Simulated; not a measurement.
# S_i (6-fold void) in CdS (F-43m), charge −2

One charge state (−2) of a self-interstitial in CdS (F-43m), run in a cell of 54 host atoms with 1 S put in.

Main program and level: unnamed code; plane-wave PAW DFT, r2SCAN; relaxation and single points of a defect supercell at fixed charge in a uniform background.

### 1. Starting point

The cell holds 55 atoms: 27 Cd and 28 S. Cell: a = 12.471 Å, b = 12.471 Å, c = 12.471 Å, α = 60.0°, β = 60.0°, γ = 60.0°. It derives from CdS (space group F-43m). Nearest the centre at fractional (0.792, 0.792, 0.125): S55 at 0.00 Å, S54 at 2.44 Å, S44 at 2.44 Å, S32 at 2.44 Å, Cd37 at 2.44 Å, Cd13 at 2.44 Å, Cd51 at 2.44 Å, S50 at 3.82 Å. The cell carries charge −2.

Known beforehand: the electronic dielectric constant, 6.49, and the static one, 10.34, computed on the host (DFPT, PBEsol, on the r2SCAN cell), and a cell off the functional's own equilibrium shifts the ionic part.

The cell's shortest repeat is 12.5 Å.

### 2. Relaxing the atoms, r2SCAN

Random displacements of about 0.05 Å break the site symmetry at the start, so that the relaxation can reach a distorted minimum if there is one. Forces are taken at one point at (¼, ¼, ¼). The cell holds 2 electrons more than the neutral one, with a uniform background that keeps it neutral on the whole.

A first try with fixed occupations did not converge (80 cycles in all, 4.9 s). This run has a Fermi–Dirac width of 0.01 eV.

qm2.relax_smeared/input.yaml reads:

```yaml
crystal:
  lattice:
    - [0.0, 8.81802968, 8.81802968]
    - [8.81802968, 0.0, 8.81802968]
    - [8.81802968, 8.81802968, 0.0]
  atoms:
    - { symbol: Cd, position: [0.0, 0.0, 0.0] }
    - { symbol: S, position: [0.25, 0.25, 0.25] }
    - { symbol: Cd, position: [0.0, 0.0, 0.33333333] }
    - { symbol: S, position: [0.25, 0.25, 0.58333333] }
    - { symbol: Cd, position: [0.0, 0.0, 0.66666667] }
    - { symbol: S, position: [0.25, 0.25, 0.91666667] }
    - { symbol: Cd, position: [0.0, 0.33333333, 0.0] }
    - { symbol: S, position: [0.25, 0.58333333, 0.25] }
    - { symbol: Cd, position: [0.0, 0.33333333, 0.33333333] }
    - { symbol: S, position: [0.25, 0.58333333, 0.58333333] }
    - { symbol: Cd, position: [0.0, 0.33333333, 0.66666667] }
    - { symbol: S, position: [0.25, 0.58333333, 0.91666667] }
    - { symbol: Cd, position: [0.0, 0.66666667, 0.0] }
    - { symbol: S, position: [0.25, 0.91666667, 0.25] }
    - { symbol: Cd, position: [0.0, 0.66666667, 0.33333333] }
    - { symbol: S, position: [0.25, 0.91666667, 0.58333333] }
    - { symbol: Cd, position: [0.0, 0.66666667, 0.66666667] }
    - { symbol: S, position: [0.25, 0.91666667, 0.91666667] }
    - { symbol: Cd, position: [0.33333333, 0.0, 0.0] }
    - { symbol: S, position: [0.58333333, 0.25, 0.25] }
    - { symbol: Cd, position: [0.33333333, 0.0, 0.33333333] }
    - { symbol: S, position: [0.58333333, 0.25, 0.58333333] }
    - { symbol: Cd, position: [0.33333333, 0.0, 0.66666667] }
    - { symbol: S, position: [0.58333333, 0.25, 0.91666667] }
    - { symbol: Cd, position: [0.33333333, 0.33333333, 0.0] }
    - { symbol: S, position: [0.58333333, 0.58333333, 0.25] }
    - { symbol: Cd, position: [0.33333333, 0.33333333, 0.33333333] }
    - { symbol: S, position: [0.58333333, 0.58333333, 0.58333333] }
    - { symbol: Cd, position: [0.33333333, 0.33333333, 0.66666667] }
    - { symbol: S, position: [0.58333333, 0.58333333, 0.91666667] }
    - { symbol: Cd, position: [0.33333333, 0.66666667, 0.0] }
    - { symbol: S, position: [0.58333333, 0.91666667, 0.25] }
    - { symbol: Cd, position: [0.33333333, 0.66666667, 0.33333333] }
    - { symbol: S, position: [0.58333333, 0.91666667, 0.58333333] }
    - { symbol: Cd, position: [0.33333333, 0.66666667, 0.66666667] }
    - { symbol: S, position: [0.58333333, 0.91666667, 0.91666667] }
    - { symbol: Cd, position: [0.66666667, 0.0, 0.0] }
    - { symbol: S, position: [0.91666667, 0.25, 0.25] }
    - { symbol: Cd, position: [0.66666667, 0.0, 0.33333333] }
    - { symbol: S, position: [0.91666667, 0.25, 0.58333333] }
    - { symbol: Cd, position: [0.66666667, 0.0, 0.66666667] }
    - { symbol: S, position: [0.91666667, 0.25, 0.91666667] }
    - { symbol: Cd, position: [0.66666667, 0.33333333, 0.0] }
    - { symbol: S, position: [0.91666667, 0.58333333, 0.25] }
    - { symbol: Cd, position: [0.66666667, 0.33333333, 0.33333333] }
    - { symbol: S, position: [0.91666667, 0.58333333, 0.58333333] }
    - { symbol: Cd, position: [0.66666667, 0.33333333, 0.66666667] }
    - { symbol: S, position: [0.91666667, 0.58333333, 0.91666667] }
    - { symbol: Cd, position: [0.66666667, 0.66666667, 0.0] }
    - { symbol: S, position: [0.91666667, 0.91666667, 0.25] }
    - { symbol: Cd, position: [0.66666667, 0.66666667, 0.33333333] }
    - { symbol: S, position: [0.91666667, 0.91666667, 0.58333333] }
    - { symbol: Cd, position: [0.66666667, 0.66666667, 0.66666667] }
    - { symbol: S, position: [0.91666667, 0.91666667, 0.91666667] }
    - { symbol: S, position: [0.791667, 0.791667, 0.125] }
  host:
    repeats: [3, 3, 3]
    atoms:
      - { symbol: Cd, position: [0.0, 0.0, 0.0] }
      - { symbol: S, position: [0.75, 0.75, 0.75] }
total_charge: -2
basis:
  ecutwfc: 500
  xc_grid: 2
hamiltonian:
  xc: r2scan
  pseudopotentials: { kind: paw, paw: { folder: soft_1 } }
kpoints:
  mp_grid: { grid: [1, 1, 1], shift: [0.25, 0.25, 0.25] }
scf:
  occupations: { method: fermi_dirac, width: 0.01 }
  max_iter: 80
output:
  forces: true
  charged_corrections:
    epsilon: 6.49
    static_epsilon: 10.34
    defect_position: [0.791667, 0.791667, 0.125]
relax:
  f_tol: 0.02
  max_steps: 80
  random_displacement: { amplitude: 0.05, seed: 1036 }
checkpoint:
  write: "../qm2.relax_smeared.run"
  compress: false
  write_wavefunctions: true
  write_every: 100000
```

Launch:

```bash
> dft run input.yaml --threads 32 --pin off --max-ram 56524MiB --backend cuda --events-out ev --progress --plain --runs-dir out --max-vram 78GiB
```

Log:

```text
Engine: dft, aarch64-unknown-linux-gnu
[...]
Pseudopotential: Cd, paw, valence charge 20, recommended cutoff 500 eV (meta_gga), soft_1/Cd.paw
Pseudopotential: S, paw, valence charge 6, recommended cutoff 500 eV (meta_gga), soft_1/S.paw
Functional definition: r2SCAN
[...]
Crystal: 55 atoms, lattice volume = 1371.338 Å³
Basis set: ecut = 500 eV, 34717 PW (Γ), exchange–correlation on 192×192×192 points (8 copies of the dense FFT grid, shifted against one another)
Bands: 426, of which v1, the nominal top of the filled ones, is band 355 counted from 1 (354 counted from 0)
[...]
k-points: 1
[...]
Functional: x = r2scan, c = r2scan; τ floored in thin density (d = 2e-4 eV/Å³)
[...]
SCF 1 converged in 30 iterations: F = -248624.894389 eV  dr2 = 8.24e-6
[...]
relax step   1: F+E_penalty+E_count = -248624.89438867 eV  Δ(F+E_penalty+E_count) = +0.000e0 eV  max|allowed force component| = 3.345e0 eV/Å  Δτ_max = 0.0000 Å  (30 SCF iters, dr2 threshold 1.00e-5 eV [...]
[...]
preconditioner: auto → Resta (q_TF=auto, 2.445 Å⁻¹)  ε∞=4.5  [insulator: Δε(μ)=0.547 eV  Ē_g=11.924 eV  σ=0.010 eV  W_gap=1.00  n_scr=330 (ndim 8)  ℏωp=22.3 eV  f_vac=0.121  D(μ)=0.00/eV (n_scr^D=0)   [...]
[...]
SCF 4 converged in 6 iterations: F = -248627.963033 eV  dr2 = 1.16e-5
relax step   4: F+E_penalty+E_count = -248627.96303268 eV  Δ(F+E_penalty+E_count) = -3.998e-1 eV  max|allowed force component| = 9.919e-1 eV/Å  Δτ_max = 0.1119 Å  (6 SCF iters, dr2 threshold 1.00e-4 e [...]
[...]
SCF 9 converged in 6 iterations: F = -248628.850787 eV  dr2 = 1.10e-5
[...]
SCF 14 converged in 2 iterations: F = -248628.864075 eV  dr2 = 9.83e-9
[...]
--- Relaxed structure (13 steps of the walk, 13 accepted, 0 SCFs on fresh bases) ---
[...]
```

Elapsed: 16 s, on 1 × NVIDIA GB200 with 32 threads of Arm Neoverse V2, shared host; peak memory 2.1 GiB; 42 s of CPU time.

Relaxation path:

```csv
step,energy less that of the first step (eV),largest force component (eV/Å)
1,0.0000,3.3447
2,-1.8281,2.0191
3,-2.6688,1.1416
4,-3.0686,0.9919
5,-3.3115,0.5129
6,-3.5311,0.6054
7,-3.6708,0.5411
8,-3.8623,0.2542
9,-3.9564,0.0565
10,-3.9639,0.0423
11,-3.9688,0.0651
12,-3.9697,0.0132
13,-3.9697,0.0132
```

The atoms that moved most (Å, from the sites as typed, ahead of the random displacement, the mean shift of all atoms taken out):

```csv
atom,dx,dy,dz,length
S55,-0.707,-0.706,-0.707,1.224
S32,0.287,0.001,0.000,0.287
S44,0.001,0.287,0.000,0.287
S54,0.001,0.001,0.286,0.286
S36,0.023,-0.259,0.023,0.262
S26,0.024,0.024,-0.259,0.261
S48,-0.259,0.023,0.023,0.261
Cd49,0.071,0.071,0.071,0.123
```

The largest force component ends at 0.0132 eV/Å, within the tolerance of 0.02 eV/Å. The energy fell by 3.97 eV, counted from the randomly displaced start.

Neighbours of S55 at the end:

```csv
atom,distance (Å)
Cd49,2.471
Cd37,2.474
Cd13,2.474
Cd51,2.475
S44,3.198
S54,3.198
S32,3.199
S48,3.226
S26,3.227
S36,3.227
```

### 3. Single point

Defect states can disperse in a cell of this size, so the energy is taken again at a 2×2×2 shifted mesh, on the relaxed structure. This run also reports how far each state near the gap is spread.

The sampling is now a 2×2×2 shifted mesh.

qm2.point/input.yaml reads:

```yaml
crystal:
  checkpoint: "../qm2.relax_smeared.run"
  host: checkpoint
total_charge: -2
basis:
  ecutwfc: 500
  xc_grid: 2
hamiltonian:
  xc: r2scan
  pseudopotentials: { kind: paw, paw: { folder: soft_1 } }
kpoints:
  mp_grid: { grid: [2, 2, 2], shift: [0.5, 0.5, 0.5] }
scf:
  occupations: { method: fermi_dirac, width: 0.01 }
  max_iter: 80
output:
  forces: true
  eigenvalues: true
  charged_corrections:
    epsilon: 6.49
    static_epsilon: 10.34
    defect_position: [0.791667, 0.791667, 0.125]
  eigenstates: { localisation: true }
  populations: true
  band_densities: [{ bands: [v1, v1] }, { bands: [c1, c1] }]
  write_density: true
  write_potential: true
  volumetric_format: npy
  elf: true
checkpoint:
  read: "../qm2.relax_smeared.run"
  write: "../qm2.point.run"
  compress: false
  write_wavefunctions: false
  write_every: 100000
```

Log:

```text
crystal.checkpoint: the structure is that of <dir>, a `relax` run, at its step 13: its result, under r2scan at a charge of -2 e; 55 atoms read, 0 with a starting moment; crystal.structure_sha256 for t [...]
[...]
Crystal: 55 atoms, lattice volume = 1371.338 Å³
Basis set: ecut = 500 eV, 34717 PW (Γ), exchange–correlation on 192×192×192 points (8 copies of the dense FFT grid, shifted against one another)
Bands: 426, of which v1, the nominal top of the filled ones, is band 355 counted from 1 (354 counted from 0)
[...]
k-points: 4 of 8 (time reversal used)
[...]
SCF iter   2: F=—  HF=-248630.365061 eV  |F-HF|=—  |Δ(HF+E_count)|=   1.83e-2  Δρ=7.19e-4  dr2=9.23e-3  dr2_τ=2.45e-4  ethr=6.76e-6  ⟨swp⟩=2.8  Hψ=2820  notcnv=0  defer=62
[...]
SCF iter   6: F=—  HF=-248630.381851 eV  |F-HF|=—  |Δ(HF+E_count)|=   3.53e-7  Δρ=4.41e-6  dr2=3.05e-7  dr2_τ=2.69e-8  ethr=7.35e-10  ⟨swp⟩=2.0  Hψ=3046  notcnv=0  defer=62
SCF iter   7: F=-248630.381851 eV  HF=-248630.381851 eV  |F-HF|=9.14e-9  |Δ(HF+E_count)|=   1.27e-7  Δρ=1.14e-6  dr2=1.95e-8  dr2_τ=1.44e-9  ethr=1.41e-11  ⟨swp⟩=19.8  Hψ=21239  notcnv=0
SCF 1 converged in 7 iterations: F = -248630.381851 eV  dr2 = 1.95e-8
[...]
SCF converged after 7 iterations
Free energy (F): -248630.381851 eV
[...]
--- Löwdin populations: 55 sites ---
[...]
spilling = 0.007409 (of n_electrons = 710.000000)
--- Band densities, each state counted as filled ---
[...]
```

It took 6.4 s on 1 × NVIDIA GB200 with 32 threads; peak memory 2.7 GiB.

In the SCF lines HF is the Harris–Foulkes energy and dr2 the Hartree energy of the density residual, in eV; the loop may stop once dr2 is under the threshold and the program's other checks hold. Hψ counts applications of the Hamiltonian.

Under r2SCAN at a 2×2×2 shifted mesh the largest force component on this structure is 0.06 eV/Å.

From eigenstates.tsv, first k-point; energies on the run's zero. The participation number counts the atoms that a state is spread over, of 55; bands count from 0.

```csv
spin,band,energy (eV),occupation,participation,largest share on,share
both,349,6.190,2.00,20.3,S26,0.13
both,350,6.475,2.00,29.2,S54,0.08
both,351,6.475,2.00,29.2,S32,0.08
both,352,7.309,2.00,6.2,S55,0.36
both,353,7.500,2.00,6.4,S55,0.34
both,354,7.501,2.00,6.4,S55,0.34
both,355,8.473,0.00,51.9,Cd11,0.03
both,356,9.649,0.00,48.6,Cd31,0.03
both,357,9.916,0.00,42.8,Cd3,0.06
both,358,10.019,0.00,37.5,Cd31,0.05
both,359,10.019,0.00,37.5,Cd27,0.04
```

Under r2SCAN at the first k-point of a 2×2×2 shifted mesh, the highest filled state is spread over 6 of 55 atoms, and the lowest empty one, 0.97 eV above it, is spread over 52 of 55 atoms.

From the caveats of place-levels on the r2SCAN run of this state at a 2×2×2 shifted mesh, each cut to its opening words:

- charge −2: it parts from the run that its charge is read beside by 2 carriers, of which the mean alone is read, by its potential at epsilon 6.49, taken for that of held [...]
- charge −2: a band-filling correction moves a carrier to the host's band edge, which changes its energy by -0.151 eV

### 4. What came out

| Quantity | Value |
| --- | --- |
| charge | −2 |
| total moment | none, the run has no spin polarisation |
| energy gained in the first finished relaxation of this state as set up | 3.97 eV, from the start as set up |
| largest displacement from the places given at the start | 1.22 Å |
| neighbours of S55 | Cd 2.47, Cd 2.47, Cd 2.47, Cd 2.47, S 3.20, S 3.20, S 3.20, S 3.23, S 3.23, S 3.23 Å |
| highest filled state at the first k-point | spread over 6 of 55 atoms |
| lowest empty state at the first k-point | 0.97 eV above it, spread over 52 of 55 atoms |

At charge −2 the cell relaxes by 3.97 eV from its start (a figure that depends in part on that start) in its first finished relaxation; after the last one (r2SCAN) atoms stand up to 1.22 Å from the places given at the start; at the first k-point the highest filled state is spread over 6 of 55 atoms and the lowest empty one lies 0.97 eV above it. place-levels (r2SCAN) holds charge −2 at 0 μB (lowest) and 2 μB (1.11 eV over the lowest), and puts (−1/−2) at 1.71 eV (with band filling) (no change of the lowest state) above the valence top, with a gap of 1.54 eV. The energy fell by 3.970 eV from the randomly displaced start; against the sites as typed, S55 ends farthest off, by 1.22 Å, once the mean shift is taken out. S55 ends 1.23 Å from where it was put, so the defect's name tells the start alone. Against a neutral run at the same places, place-levels reads the difference in charge as narrow (1.72 Å where it is widest against the cell, wide from 1.76 Å); the carrier so read can be that of either run. Under r2SCAN at a 2×2×2 shifted mesh, the place-levels run that reads this state adds a band-filling term of -0.15 eV, which it does where it finds carriers beyond a band edge of the host. Fixed occupations did not converge here, and a width of 0.01 eV did. Keep in mind: r2SCAN makes the gap too small and tends to spread out bound carriers; spin–orbit coupling, which can matter with heavy atoms, is left out.

[Logs are printed without paths, hosts, clocks, repeated set-up lines and the standing remarks that a program may print on its own settings, such as how far it seeks lower states.]

[Hosts, paths, dates, database ids (printed as entryN), source tags and the programs' standing remarks are cut or masked in the printed files.]

[A defect's name tells the site on which it was built; relaxed atoms can leave that site.]

[For some hosts the program warned that the k-mesh of the response run may be too coarse for force constants and the static dielectric constant; such warnings are not shown here.]
